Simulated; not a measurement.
## The substitutional impurity Na_Si in SiO2 (P3_121) at charge 0

Wanted: the geometry of Na_Si at charge 0 in SiO2 (P3_121), and the states that it brings. We take a cell of 72 host atoms with 1 Si taken out and 1 Na put in.

Program: an electronic-structure code. Level of theory: plane-wave PAW DFT, r2SCAN; relaxation and single points of a defect supercell. Results are calculated unless marked as measured.

## (1) The structure

The cell holds 72 atoms: 23 Si, 48 O and 1 Na. Its edges and angles: a = 9.842 Å, b = 9.842 Å, c = 10.833 Å, α = 90.0°, β = 90.0°, γ = 120.0°. It derives from SiO2 (space group P3_121). Nearest the centre at fractional (0.266, 0.266, 0.500): Na10 at 0.00 Å, O9 at 1.61 Å, O14 at 1.61 Å, O16 at 1.62 Å, O4 at 1.62 Å, Si30 at 3.06 Å, Si38 at 3.06 Å, Si12 at 3.06 Å.

The host's dielectric constants go in as inputs: (2.49, 2.49, 2.52) for the electrons alone, (4.64, 4.64, 4.86) with the ions, computed on the host (DFPT, PBEsol, on the r2SCAN cell), and a cell off the functional's own equilibrium shifts the ionic part.

The cell's shortest repeat is 9.8 Å.

The total moment is held at 1 μB.

## (2) Geometry, r2SCAN

Random displacements of about 0.05 Å break the site symmetry at the start, so that the relaxation can reach a distorted minimum if there is one. Forces are taken at one point at (¼, ¼, ¼). The electron count is odd, so at least one spin is unpaired; this run locks the moment at 1 μB.

q0_M1.relax/input.yaml reads:

```yaml
crystal:
  lattice:
    - [9.84220413, 0.0, 0.0]
    - [-4.92110207, 8.52359881, 0.0]
    - [0.0, 0.0, 10.83306953]
  atoms:
    - { symbol: Si, position: [0.26551436, 0.26551436, 0.0] }
    - { symbol: Si, position: [0.0, 0.23448564, 0.33333333] }
    - { symbol: Si, position: [0.23448564, 0.0, 0.16666667] }
    - { symbol: O, position: [0.13451903, 0.2066065, 0.39229212] }
    - { symbol: O, position: [0.2933935, 0.42791253, 0.05895878] }
    - { symbol: O, position: [0.07208747, 0.36548097, 0.22562545] }
    - { symbol: O, position: [0.2066065, 0.13451903, 0.10770788] }
    - { symbol: O, position: [0.36548097, 0.07208747, 0.27437455] }
    - { symbol: O, position: [0.42791253, 0.2933935, 0.44104122] }
    - { symbol: Na, position: [0.26551436, 0.26551436, 0.5] }
    - { symbol: Si, position: [0.0, 0.23448564, 0.83333333] }
    - { symbol: Si, position: [0.23448564, 0.0, 0.66666667] }
    - { symbol: O, position: [0.13451903, 0.2066065, 0.89229212] }
    - { symbol: O, position: [0.2933935, 0.42791253, 0.55895878] }
    - { symbol: O, position: [0.07208747, 0.36548097, 0.72562545] }
    - { symbol: O, position: [0.2066065, 0.13451903, 0.60770788] }
    - { symbol: O, position: [0.36548097, 0.07208747, 0.77437455] }
    - { symbol: O, position: [0.42791253, 0.2933935, 0.94104122] }
    - { symbol: Si, position: [0.26551436, 0.76551436, 0.0] }
    - { symbol: Si, position: [0.0, 0.73448564, 0.33333333] }
    - { symbol: Si, position: [0.23448564, 0.5, 0.16666667] }
    - { symbol: O, position: [0.13451903, 0.7066065, 0.39229212] }
    - { symbol: O, position: [0.2933935, 0.92791253, 0.05895878] }
    - { symbol: O, position: [0.07208747, 0.86548097, 0.22562545] }
    - { symbol: O, position: [0.2066065, 0.63451903, 0.10770788] }
    - { symbol: O, position: [0.36548097, 0.57208747, 0.27437455] }
    - { symbol: O, position: [0.42791253, 0.7933935, 0.44104122] }
    - { symbol: Si, position: [0.26551436, 0.76551436, 0.5] }
    - { symbol: Si, position: [0.0, 0.73448564, 0.83333333] }
    - { symbol: Si, position: [0.23448564, 0.5, 0.66666667] }
    - { symbol: O, position: [0.13451903, 0.7066065, 0.89229212] }
    - { symbol: O, position: [0.2933935, 0.92791253, 0.55895878] }
    - { symbol: O, position: [0.07208747, 0.86548097, 0.72562545] }
    - { symbol: O, position: [0.2066065, 0.63451903, 0.60770788] }
    - { symbol: O, position: [0.36548097, 0.57208747, 0.77437455] }
    - { symbol: O, position: [0.42791253, 0.7933935, 0.94104122] }
    - { symbol: Si, position: [0.76551436, 0.26551436, 0.0] }
    - { symbol: Si, position: [0.5, 0.23448564, 0.33333333] }
    - { symbol: Si, position: [0.73448564, 0.0, 0.16666667] }
    - { symbol: O, position: [0.63451903, 0.2066065, 0.39229212] }
    - { symbol: O, position: [0.7933935, 0.42791253, 0.05895878] }
    - { symbol: O, position: [0.57208747, 0.36548097, 0.22562545] }
    - { symbol: O, position: [0.7066065, 0.13451903, 0.10770788] }
    - { symbol: O, position: [0.86548097, 0.07208747, 0.27437455] }
    - { symbol: O, position: [0.92791253, 0.2933935, 0.44104122] }
    - { symbol: Si, position: [0.76551436, 0.26551436, 0.5] }
    - { symbol: Si, position: [0.5, 0.23448564, 0.83333333] }
    - { symbol: Si, position: [0.73448564, 0.0, 0.66666667] }
    - { symbol: O, position: [0.63451903, 0.2066065, 0.89229212] }
    - { symbol: O, position: [0.7933935, 0.42791253, 0.55895878] }
    - { symbol: O, position: [0.57208747, 0.36548097, 0.72562545] }
    - { symbol: O, position: [0.7066065, 0.13451903, 0.60770788] }
    - { symbol: O, position: [0.86548097, 0.07208747, 0.77437455] }
    - { symbol: O, position: [0.92791253, 0.2933935, 0.94104122] }
    - { symbol: Si, position: [0.76551436, 0.76551436, 0.0] }
    - { symbol: Si, position: [0.5, 0.73448564, 0.33333333] }
    - { symbol: Si, position: [0.73448564, 0.5, 0.16666667] }
    - { symbol: O, position: [0.63451903, 0.7066065, 0.39229212] }
    - { symbol: O, position: [0.7933935, 0.92791253, 0.05895878] }
    - { symbol: O, position: [0.57208747, 0.86548097, 0.22562545] }
    - { symbol: O, position: [0.7066065, 0.63451903, 0.10770788] }
    - { symbol: O, position: [0.86548097, 0.57208747, 0.27437455] }
    - { symbol: O, position: [0.92791253, 0.7933935, 0.44104122] }
    - { symbol: Si, position: [0.76551436, 0.76551436, 0.5] }
    - { symbol: Si, position: [0.5, 0.73448564, 0.83333333] }
    - { symbol: Si, position: [0.73448564, 0.5, 0.66666667] }
    - { symbol: O, position: [0.63451903, 0.7066065, 0.89229212] }
    - { symbol: O, position: [0.7933935, 0.92791253, 0.55895878] }
    - { symbol: O, position: [0.57208747, 0.86548097, 0.72562545] }
    - { symbol: O, position: [0.7066065, 0.63451903, 0.60770788] }
    - { symbol: O, position: [0.86548097, 0.57208747, 0.77437455] }
    - { symbol: O, position: [0.92791253, 0.7933935, 0.94104122] }
  host:
    repeats: [2, 2, 2]
    atoms:
      - { symbol: Si, position: [0.53102872, 0.53102872, 0.0] }
      - { symbol: Si, position: [0.0, 0.46897128, 0.66666667] }
      # ... 7 more atoms of the perfect host
basis:
  ecutwfc: 500
  xc_grid: 2
hamiltonian:
  xc: r2scan
  pseudopotentials: { kind: paw, paw: { folder: soft_1 } }
kpoints:
  mp_grid: { grid: [1, 1, 1], shift: [0.25, 0.25, 0.25] }
magnetization:
  spin_polarized: true
  initial_magnetization: 1
  spin_locking: { lock_magnetization: hard }
scf:
  occupations: { method: fixed }
  max_iter: 100
output:
  forces: true
  charged_corrections:
    epsilon: [2.49, 2.49, 2.52]
    static_epsilon: [4.64, 4.64, 4.86]
    defect_position: [0.265514, 0.265514, 0.5]
relax:
  f_tol: 0.02
  max_steps: 80
  random_displacement: { amplitude: 0.05, seed: 4236 }
checkpoint:
  write: "../q0_M1.relax.run"
  compress: false
  write_wavefunctions: true
  write_every: 100000
```

Launch:

```
$ dft run input.yaml --threads 4 --pin off --max-ram 15073MiB --backend cpu --events-out ev --progress --plain --runs-dir out
```

Numbers of over 12 decimals in the logs are rounded to 6 here.

Log:

```text
[... repeated set-up lines and file paths are left out, and long positions are rounded to six places ...]
Warning: This run holds its total moment fixed (magnetization.spin_locking.lock_magnetization: hard) and mixes its density by anderson or broyden (scf.mixing.algorithm, typed or taken by auto). [...]
Engine: dft, aarch64-unknown-linux-gnu
Pseudopotentials: kind: paw
Pseudopotential: Si, paw, valence charge 4, recommended cutoff 500 eV (meta_gga), soft_1/Si.paw
Pseudopotential: O, paw, valence charge 6, recommended cutoff 500 eV (meta_gga), soft_1/O.paw
Pseudopotential: Na, paw, valence charge 9, recommended cutoff 500 eV (meta_gga), soft_1/Na.paw
Functional definition: r2SCAN
  parameter k0 = 0.174
  parameter k1 = 0.065
  parameter a1 = 4.9479
  exchange = r2scan_x(k0 = k0, k1 = k1, a1 = a1)
  correlation = r2scan_c
Crystal: 72 atoms, lattice volume = 908.797 Å³
Basis set: ecut = 500 eV, 23025 PW (Γ), exchange–correlation on 144×144×160 points (8 copies of the dense FFT grid, shifted against one another)
Bands: 267, of which v1, the nominal top of the filled ones, is band 195 counted from 1 (194 counted from 0)
Symmetry: 1 space group operations
k-points: 1
Non-local potential: Si, projectors of the file, l = 0: 2, l = 1: 2, l = 2: 1
Non-local potential: O, projectors of the file, l = 0: 2, l = 1: 2, l = 2: 1
Non-local potential: Na, projectors of the file, l = 0: 3, l = 1: 2, l = 2: 1
PAW form: soft (Blöchl's): semilocal exchange-correlation on the pseudo side does not see the compensation charge
PAW frozen core: Si, regenerated for the run's functional (the file was generated under x = pbe(κ = 0.804, μ = 0.219515), c = pbe(β = 0.066725))
PAW frozen core: O, regenerated for the run's functional (the file was generated under x = pbe(κ = 0.804, μ = 0.219515), c = pbe(β = 0.066725))
PAW frozen core: Na, regenerated for the run's functional (the file was generated under x = pbe(κ = 0.804, μ = 0.219515), c = pbe(β = 0.066725))
PAW one-centre angular grid: Si, 302 points (default); XC on 160 Gauss nodes
PAW one-centre angular grid: O, 302 points (default); XC on 160 Gauss nodes
PAW one-centre angular grid: Na, 302 points (default); XC on 317 of its mesh's 2451 points in the sphere
Initial density: superposition of atomic densities (chi_scale 0.1, normalization cell, long waves kept (reshape's long-wave potential 0.24 eV rms))
Starting moments: Σ|m| = 1 μB on 72 of 72 sites
Initial wavefunctions: pseudopotential atomic-orbital guess
Functional: x = r2scan, c = r2scan; τ floored in thin density (d = 2e-4 eV/Å³)
SCF iter   1: F=—  HF=-43583.580551 eV  |F-HF|=—  |Δ(HF+E_count)|=         —  Δρ=6.63e-2 (↑6.63e-2 ↓6.60e-2)  dr2=1.76e2  dr2_τ=3.99e0  dr2_m=1.03e-1  M=1.000 μB ∫|m|=1.023 μB  β_m=1.20  ethr=3.10e-3  ⟨swp⟩=6.0  Hψ=1734  notcnv=0  defer=136
preconditioner: auto → Resta (q_TF=auto, 2.368 Å⁻¹)  ε∞=2.6  [insulator: Δε(μ)=0.020 eV  Ē_g=19.096 eV  n_scr=212 (ndim 8)  ℏωp=24.0 eV  f_vac=0.004  ε∞_Penn≈2.6]
spin=Collinear: Resta preconditioning applied to the charge; magnetization (m = ρ↑ − ρ↓) channel mixes plain (no charge-response kernel on spin).
SCF iter   2: F=—  HF=-43551.814423 eV  |F-HF|=—  |Δ(HF+E_count)|=    3.18e1  Δρ=3.98e-2 (↑3.53e-2 ↓3.98e-2)  dr2=4.92e1  dr2_τ=7.34e-1  dr2_m=4.58e-1  M=1.000 μB ∫|m|=1.248 μB  β_m=1.20  ethr=3.10e-3  ⟨swp⟩=4.0  Hψ=953  notcnv=0  defer=141  κ⁻¹=1.0e0(r=1)
SCF iter   3: F=—  HF=-43550.174065 eV  |F-HF|=—  |Δ(HF+E_count)|=    1.64e0  Δρ=3.76e-2 (↑2.73e-2 ↓3.76e-2)  dr2=4.34e1  dr2_τ=6.97e-1  dr2_m=8.42e-1  M=1.000 μB ∫|m|=1.229 μB  β_m=1.20  ethr=3.10e-3  ⟨swp⟩=3.0  Hψ=948  notcnv=0  defer=141  κ⁻¹=7.0e-1(r=2)
SCF iter   4: F=—  HF=-43549.227139 eV  |F-HF|=—  |Δ(HF+E_count)|=   9.47e-1  Δρ=3.19e-2 (↑2.13e-2 ↓3.19e-2)  dr2=2.77e1  dr2_τ=4.22e-1  dr2_m=8.62e-1  M=1.000 μB ∫|m|=1.323 μB  β_m=1.20  ethr=3.10e-3  ⟨swp⟩=2.0  Hψ=893  notcnv=0  defer=141  κ⁻¹=2.4e-1(r=3)
SCF iter   5: F=—  HF=-43548.489418 eV  |F-HF|=—  |Δ(HF+E_count)|=   7.38e-1  Δρ=2.78e-2 (↑2.02e-2 ↓2.78e-2)  dr2=2.38e1  dr2_τ=3.25e-1  dr2_m=5.05e-1  M=1.000 μB ∫|m|=1.180 μB  β_m=1.20  ethr=3.10e-3  ⟨swp⟩=2.0  Hψ=701  notcnv=0  defer=141  κ⁻¹=1.3e-1(r=4)
SCF iter   6: F=—  HF=-43548.234963 eV  |F-HF|=—  |Δ(HF+E_count)|=   2.54e-1  Δρ=1.77e-2 (↑1.47e-2 ↓1.77e-2)  dr2=7.79e0  dr2_τ=1.57e-1  dr2_m=2.56e-1  M=1.000 μB ∫|m|=1.776 μB  β_m=1.20  ethr=3.10e-3  ⟨swp⟩=2.0  Hψ=553  notcnv=0  defer=140  κ⁻¹=4.2e-2(r=5)
SCF iter   7: F=—  HF=-43548.362569 eV  |F-HF|=—  |Δ(HF+E_count)|=   1.28e-1  Δρ=1.68e-2 (↑9.23e-3 ↓1.68e-2)  dr2=3.81e0  dr2_τ=6.95e-2  dr2_m=3.99e-1  M=1.000 μB ∫|m|=2.369 μB  β_m=1.20  ethr=2.00e-3  ⟨swp⟩=2.0  Hψ=404  notcnv=0  defer=141  κ⁻¹=6.8e-3(r=6)
SCF iter   8: F=—  HF=-43548.798903 eV  |F-HF|=—  |Δ(HF+E_count)|=   4.36e-1  Δρ=1.24e-2 (↑9.90e-3 ↓1.24e-2)  dr2=2.65e0  dr2_τ=4.65e-2  dr2_m=2.92e-1  M=1.000 μB ∫|m|=2.922 μB  β_m=1.20  ethr=9.79e-4  ⟨swp⟩=2.5  Hψ=774  notcnv=0  defer=141  κ⁻¹=3.9e-3(r=7)
SCF iter   9: F=—  HF=-43549.021106 eV  |F-HF|=—  |Δ(HF+E_count)|=   2.22e-1  Δρ=9.58e-3 (↑9.58e-3 ↓8.78e-3)  dr2=2.89e0  dr2_τ=2.95e-2  dr2_m=8.01e-2  M=1.000 μB ∫|m|=3.072 μB  β_m=1.20  ethr=6.82e-4  ⟨swp⟩=2.5  Hψ=774  notcnv=0  defer=141  κ⁻¹=1.9e-3(r=8)
[...]
relax step   8: F+E_penalty+E_count = -43559.39489253 eV  Δ(F+E_penalty+E_count) = +5.094e-3 eV  max|allowed force component| = 5.485e-1 eV/Å  Δτ_max = 0.1344 Å  (12 SCF iters, dr2 threshold 3.98e-5 eV, rejected (line search))
relax step   9: F+E_penalty+E_count = -43559.42474793 eV  Δ(F+E_penalty+E_count) = -2.476e-2 eV  max|allowed force component| = 3.562e-2 eV/Å  Δτ_max = 0.0655 Å  (16 SCF iters, accepted)
relax step  10: F+E_penalty+E_count = -43559.42569279 eV  Δ(F+E_penalty+E_count) = -9.449e-4 eV  max|allowed force component| = 5.683e-2 eV/Å  Δτ_max = 0.0127 Å  (13 SCF iters, accepted)
relax step  11: F+E_penalty+E_count = -43559.42643508 eV  Δ(F+E_penalty+E_count) = -7.423e-4 eV  max|allowed force component| = 2.739e-2 eV/Å  Δτ_max = 0.0101 Å  (12 SCF iters, accepted)
[...]
relax step  12: F+E_penalty+E_count = -43559.42718825 eV  Δ(F+E_penalty+E_count) = -7.532e-4 eV  max|allowed force component| = 1.668e-2 eV/Å  Δτ_max = 0.0223 Å  (15 SCF iters, accepted)
NSCF: frozen V_eff on 1 k-points
the band table was solved once a step of the walk had ended and its energy, with any forces and stress, was formed, with the checks that follow a solve (2910 applications of the Hamiltonian). They found nothing against the state; [...]
iter 1 solved again at ethr=2.69e-12 eV; its pass at ethr=3.10e-3 eV (dr2=1.05e-8 eV) is discarded
SCF iter   1: F=—  HF=-43559.427188 eV  |F-HF|=—  |Δ(HF+E_count)|=         —  Δρ=7.85e-7 (↑6.02e-7 ↓7.85e-7)  dr2=1.04e-8  dr2_τ=1.91e-10  dr2_m=1.29e-9  M=1.000 μB ∫|m|=3.320 μB  β_m=1.20  ethr=2.69e-12  ⟨swp⟩=2.5  Hψ=1878  notcnv=0
SCF iter   2: F=-43559.427188 eV  HF=-43559.427188 eV  |F-HF|=7.20e-10  |Δ(HF+E_count)|=   1.69e-9  Δρ=5.63e-7 (↑5.63e-7 ↓4.23e-7)  dr2=6.23e-9  dr2_τ=4.50e-11  dr2_m=2.01e-10  M=1.000 μB ∫|m|=3.320 μB  ethr=2.68e-12  ⟨swp⟩=3.0  Hψ=1100  notcnv=0
SCF 13 converged in 2 iterations: F = -43559.427188 eV  dr2 = 6.23e-9
NSCF: frozen V_eff on 1 k-points
the band table was solved once a step of the walk had ended and its energy, with any forces and stress, was formed, with the checks that follow a solve (1845 applications of the Hamiltonian). They found nothing against the state; [...]
SCF converged after 2 iterations
Stability not checked: this state was not tested for a lower state beside it, because the mixer in use, unlike msr1, does not test its closes by its own steps (another_mixer; see scf.mixing.algorithm and scf.lower_state_search)
Magnetization: 1.0000 μB (195.0000 up, 194.0000 down)
Absolute magnetization: 3.3204 μB (∫|ρ↑−ρ↓|, with the PAW one-centre terms)
Spin contamination: 1.0161 ħ² per cell (⟨S²⟩ above its minimum at these occupations)
Per-site moments (μB) at R_I (Å): [(-1.562156749336668e-5, 0.666377), (-0.00174335, 0.658499), (8.023405293847116e-6, 0.663021), [... 69 left out ...]
Free energy (F): -43559.427188 eV
Harris-Foulkes:  -43559.427188 eV  (|F-HF|=7.20e-10)
Internal energy: -43559.427188 eV  (E = F + TS)
E sigma→0 (E₀):  -43559.427188 eV
Fermi energy:    3.102597 (↑ 2.322162, ↓ 3.102597) eV
--- Per-component energies (eV) ---
  E_band       = -2131.897406
  E_kinetic    = 9452.055116
  E_local      = -24589.408740  (includes V_loc(G=0)·N_el)
  E_nonlocal   = 3253.384959
  E_hartree    = 8975.232688
  E_xc         = -4699.046974
  E_vxc        = -6216.799218  (∫ρ·V_xc dr)
  E_paw        = -20178.304285  (= ΣΔE_a)
  E_vpaw       = -2372.480336  (= ΣTr[D̂ρ^β])
  E_aug_tail   = 0.013414  (compensation charges beyond the density's cutoff)
  E_vtau       = 390.871903  (kinetic-family band-sum trace: ∫τ·v_τ [+ j·A + Jᵃ·Aᵃ] dr)
  E_ewald      = -15770.035964
  E_core_change = -3.317403  (= ΣΔE_core)
  E_smearing   = -0.000000  (= −TS)
  E_closure    = -0.000000  (closes the sum)
  Σ components = -43559.427188   (vs F -43559.427188, Δ=0.00e0)
--- Forces (eV/Å), atoms counted from 1 ---
  atom   1  Si    -0.00262713     0.00426364     0.00027766
  atom   2  Si    -0.01667451     0.00146981    -0.00715720
  [... 1 atom left out ...]
  atom   4  O      0.00739881    -0.00046499     0.00198854
  [... 4 atoms left out ...]
  atom   9  O      0.00673685    -0.00932792    -0.00555356
  atom  10  Na     0.00571394    -0.00497407     0.00098363
  [... 1 atom left out ...]
  atom  12  Si    -0.00188900     0.01116890     0.00688587
  [... 1 atom left out ...]
  atom  14  O     -0.00116386     0.00235625     0.00294680
  [... 1 atom left out ...]
  atom  16  O      0.00227980    -0.00370769     0.00399480
  [... 13 atoms left out ...]
  atom  30  Si     0.00154358     0.00750406     0.00270866
  [... 1 atom left out ...]
  atom  32  O     -0.00173274     0.00306591    -0.00148271
  [... 5 atoms left out ...]
  atom  38  Si    -0.00785034     0.00802221     0.00880677
  [... 34 atoms left out ...]
  max |Σ_I F_I| component: 3.05e-3 eV/Å
--- Band table (eV) ---
  k-point 0 ↑: bands = ["-46.9734", "-18.3604", "-18.2506", "-18.1123", [... 259 left out ...] "14.7934", "14.8848", "14.9043", "14.9449"]
  k-point 0 ↓: bands = ["-46.9756", "-18.3665", "-18.2414", "-18.1058", [... 259 left out ...] "14.7992", "14.8914", "14.9176", "14.9496"]
--- Relaxed structure (12 steps of the walk, 11 accepted, 0 SCFs on fresh bases) ---
  F+E_penalty+E_count = -43559.42718825 eV   max|allowed force component| = 1.668e-2 eV/Å
  atoms:
    - { symbol: Si, position: [0.275702, 0.274981, -0.000538] }
    - { symbol: Si, position: [-0.004430, 0.215226, 0.323828] }
    [... 1 atom left out ...]
    - { symbol: O, position: [0.128247, 0.173147, 0.357216] }
    [... 4 atoms left out ...]
    - { symbol: O, position: [0.514924, 0.341631, 0.427390] }
    - { symbol: Na, position: [0.295312, 0.307237, 0.491527] }
    [... 1 atom left out ...]
    - { symbol: Si, position: [0.220133, 0.001725, 0.671088] }
    [... 1 atom left out ...]
    - { symbol: O, position: [0.346612, 0.521155, 0.576773] }
    [... 1 atom left out ...]
    - { symbol: O, position: [0.183286, 0.136199, 0.631242] }
    [... 13 atoms left out ...]
    - { symbol: Si, position: [0.230467, 0.528512, 0.681973] }
    [... 1 atom left out ...]
    - { symbol: O, position: [0.287145, 0.943676, 0.556466] }
    [... 5 atoms left out ...]
    - { symbol: Si, position: [0.527671, 0.228809, 0.321493] }
    [... 34 atoms left out ...]
```

Run time: 13 min. Hardware: 4 threads of Arm Neoverse V2, shared host; peak memory 3.6 GiB.

Relaxation path:

| step | energy less that of the first step (eV) | largest force component (eV/Å) |
| --- | --- | --- |
| 1 | 0.0000 | 8.7036 |
| 2 | -5.2138 | 5.2244 |
| 3 | -8.6998 | 2.1863 |
| 4 | -9.6500 | 0.7588 |
| 5 | -10.0592 | 0.7670 |
| 6 | -10.1570 | 0.4211 |
| 7 | -10.2083 | 0.3636 |
| 8 | -10.2032 | 0.5485 |
| 9 | -10.2331 | 0.0356 |
| 10 | -10.2340 | 0.0568 |
| 11 | -10.2348 | 0.0274 |
| 12 | -10.2355 | 0.0167 |

Relaxation step 8 was tried and not accepted.

The atoms that moved most (Å, from the sites as typed, ahead of the random displacement, the mean shift of all atoms taken out):

```
atom      dx      dy      dz  length
 O14   0.063   0.796   0.200   0.823
  O9   0.617   0.412  -0.140   0.755
  O4   0.101  -0.284  -0.373   0.479
 O35  -0.271   0.114   0.284   0.409
Na10   0.086   0.357  -0.084   0.376
 O16  -0.240   0.015   0.262   0.356
Si30  -0.182   0.244   0.173   0.350
Si38   0.298  -0.047  -0.121   0.325
```

The largest force component ends at 0.0167 eV/Å, within the tolerance of 0.02 eV/Å. The energy fell by 10.24 eV, counted from the randomly displaced start.

Neighbours of Na10 at the end:

| atom | distance (Å) |
| --- | --- |
| O4 | 2.096 |
| O14 | 2.116 |
| O16 | 2.118 |
| O9 | 2.130 |
| Si2 | 3.186 |
| O26 | 3.222 |
| Si30 | 3.286 |
| Si38 | 3.314 |
| Si12 | 3.339 |

(Continued in part 2 of 2.)

[Logs are printed without paths, hosts, clocks, repeated set-up lines and the standing remarks that a program may print on its own settings, such as how far it seeks lower states.]

[Hosts, paths, dates, database ids (printed as entryN), source tags and the programs' standing remarks are cut or masked in the printed files.]

[A defect's name tells the site on which it was built; relaxed atoms can leave that site.]

[For some hosts the program warned that the k-mesh of the response run may be too coarse for force constants and the static dielectric constant; such warnings are not shown here.]
